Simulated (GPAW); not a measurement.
# Energy-loss spectra of HgSe at finite momentum

What would EELS show for HgSe at finite q?

Method: DFT, LDA, plane-wave PAW (GPAW data sets), scalar-relativistic, RPA, finite momentum transfer, in GPAW 26.7.0.

Report form: the programs' logs are mostly left out.

### 1. The starting structure

The structure is cubic, space group F-43m (No. 216). Conventional cell: a = 6.078 Å, b = 6.078 Å, c = 6.078 Å, α = 90.00°, β = 90.00°, γ = 90.00°. Hg has 4 Se at 2.63 Å nearest. Se has 4 Hg at 2.63 Å nearest. Farther neighbours and most contacts between anions are not listed.

### 2. Ground state

The self-consistent density comes first; it also tells whether there is a gap, which decides the occupations and the need for a Drude term.

This step: DFT, LDA, plane-wave PAW (GPAW data sets), scalar-relativistic, ground state (GPAW 26.7.0).

gs.py reads:

```python
from ase import Atoms
from ase.dft.bandgap import bandgap
from gpaw import GPAW, PW, FermiDirac

atoms = Atoms(['Hg', 'Se'],
              cell=[[0.000000000000, 3.039000000000, 3.039000000000],
                    [3.039000000000, 0.000000000000, 3.039000000000],
                    [3.039000000000, 3.039000000000, 0.000000000000]],
              scaled_positions=[[0.000000000000, 0.000000000000, 0.000000000000],
                                [0.750000000000, 0.750000000000, 0.750000000000]],
              pbc=[True, True, True])
atoms.calc = GPAW(mode=PW(400), xc='LDA', kpts={'size': (6, 6, 6), 'gamma': True},
                  occupations=FermiDirac(0.05), maxiter=150, txt='gs.txt')
print('energy (eV)', atoms.get_potential_energy())
print('Fermi level (eV)', atoms.calc.get_fermi_level())
print('valence electrons', atoms.calc.get_number_of_electrons())
print('gap (eV)', bandgap(atoms.calc, output=None)[0])
print('direct gap (eV)', bandgap(atoms.calc, direct=True, output=None)[0])
atoms.calc.write('gs.gpw')
```

Run with:

```
$ OMP_NUM_THREADS=1 python gs.py
```

Elapsed: 5.6 s, on 1 thread of Arm Neoverse V1, shared host; peak memory 0.13 GiB.

Numbers from this step:

```
energy       : -6.228 eV
Fermi energy : 4.185 eV
electrons    : 24
```

There are states at the Fermi level within the smearing, so the occupations stay smeared.

### 3. Bands for the response

The response needs many more empty bands than the density does.

This step: DFT, LDA, plane-wave PAW (GPAW data sets), scalar-relativistic, bands at fixed density (GPAW 26.7.0).

nscf.py reads:

```python
from ase.dft.bandgap import bandgap
from gpaw import GPAW, FermiDirac

calc = GPAW('gs.gpw').fixed_density(kpts={'size': (13, 13, 13), 'gamma': True}, nbands=47, convergence={'bands': 41},
                                    occupations=FermiDirac(0.05), txt='nscf.txt')
print('gap (eV)', bandgap(calc, output=None)[0])
print('direct gap (eV)', bandgap(calc, direct=True, output=None)[0])
print('top band over the Fermi level (eV)', min(calc.get_eigenvalues(kpt=k)[40] for k in range(len(calc.get_ibz_k_points()))) - calc.get_fermi_level())
calc.write('full.gpw', mode='all')
```

Run with:

```
$ OMP_NUM_THREADS=1 python nscf.py
```

Wall time 76 s (1 thread); peak memory 0.22 GiB.

### 4. Loss at finite momentum

The inverse dielectric function at finite momentum is what electrons and inelastic X-rays measure.

This step: DFT, LDA, plane-wave PAW (GPAW data sets), scalar-relativistic, RPA, finite momentum transfer (GPAW 26.7.0).

eels.py reads:

```python
import numpy as np
from gpaw.response.df import DielectricFunction

df = DielectricFunction('full.gpw', frequencies={'type': 'nonlinear', 'domega0': 0.03, 'omega2': 8},
                        ecut=50,
                        eta=0.1,
                        nbands=41,
                        txt='df.txt')
for i, q_c in enumerate([[0.0769230769, 0.0769230769, 0.0000000000], [0.2307692308, 0.2307692308, 0.0000000000], [0.3846153846, 0.3846153846, 0.0000000000], [0.4615384615, 0.4615384615, 0.0000000000]]):
    df.get_eels_spectrum(xc='RPA', q_c=np.array(q_c), filename=f'eels_{i}.csv')
```

Run with:

```
$ OMP_NUM_THREADS=1 python eels.py
```

Wall time 75 s (1 thread); peak memory 0.3 GiB.

Numbers from this step:

* centre of weight of the strongest loss peak in the window: 14.66 eV

The loss function −Im 1/ε(q,E) has structure finer than the step of the table below, so its rows give means over 1 eV, whole bins alone (the curve runs from 0 to 29.9 eV). Peaks (eV: height): q = 0.16 Å⁻¹ 12.3: 0.993, 14.8: 1.45, 19.3: 1.04; q = 0.48 Å⁻¹ 11.9: 0.890, 14.9: 1.15, 19.9: 1.06; q = 0.80 Å⁻¹ 20.1: 1.12; q = 0.95 Å⁻¹ 20.4: 1.10.

The momentum lies along (0.00, 0.00, 1.00); sum at mesh points, not converged in k. Loss function −Im 1/ε(q,E) against energy loss; means over each step:

```csv
energy loss (eV),q = 0.16 Å⁻¹,q = 0.48 Å⁻¹,q = 0.80 Å⁻¹,q = 0.95 Å⁻¹
1,0.0317,0.0103,0.00106,7.4e-4
2,0.0548,0.0260,0.00659,0.00268
3,0.120,0.0489,0.0181,0.0103
4,0.131,0.105,0.0309,0.0203
5,0.112,0.120,0.0735,0.0412
6,0.193,0.139,0.114,0.0872
7,0.203,0.209,0.140,0.121
8,0.256,0.239,0.221,0.198
9,0.417,0.341,0.304,0.282
10,0.469,0.480,0.415,0.367
11,0.686,0.683,0.560,0.469
12,0.920,0.805,0.652,0.509
13,0.882,0.759,0.607,0.539
14,1.20,0.937,0.621,0.517
15,1.30,1.08,0.731,0.606
16,1.03,0.999,0.789,0.683
17,0.964,0.978,0.893,0.767
18,0.700,0.767,0.860,0.791
19,0.906,0.946,0.953,0.910
20,0.963,1.02,1.06,1.01
21,0.895,0.943,0.993,0.984
22,0.885,0.890,0.920,0.901
23,0.760,0.844,0.903,0.932
24,0.772,0.822,0.848,0.855
25,0.642,0.668,0.684,0.704
26,0.622,0.614,0.643,0.669
27,0.594,0.598,0.598,0.611
28,0.559,0.554,0.566,0.582
29,0.527,0.512,0.521,0.547
```

### 5. Outcome

* centre of weight of the strongest loss peak in the window (loss at finite momentum, q = 0.16 per Å): 14.7 eV

At q = 0.16 Å⁻¹ the loss function has distinct maxima near 12.3 eV, 14.8 eV, 16.6 eV and 19.3 eV. Heights and fine structure depend on the k-mesh and the broadening typed. Spin-orbit coupling is left out although heavy atoms are present. The window ends at 30 eV, and stronger loss can lie above it. 

[Machine, clock and banner lines and Python warnings are left out of the logs.]

[Logs are printed without paths, hosts, clocks, repeated set-up lines and the standing remarks that a program may print on its own settings, such as how far it seeks lower states.]

[Hosts, paths, dates, database ids (printed as entryN), source tags and the programs' standing remarks are cut or masked in the printed files.]
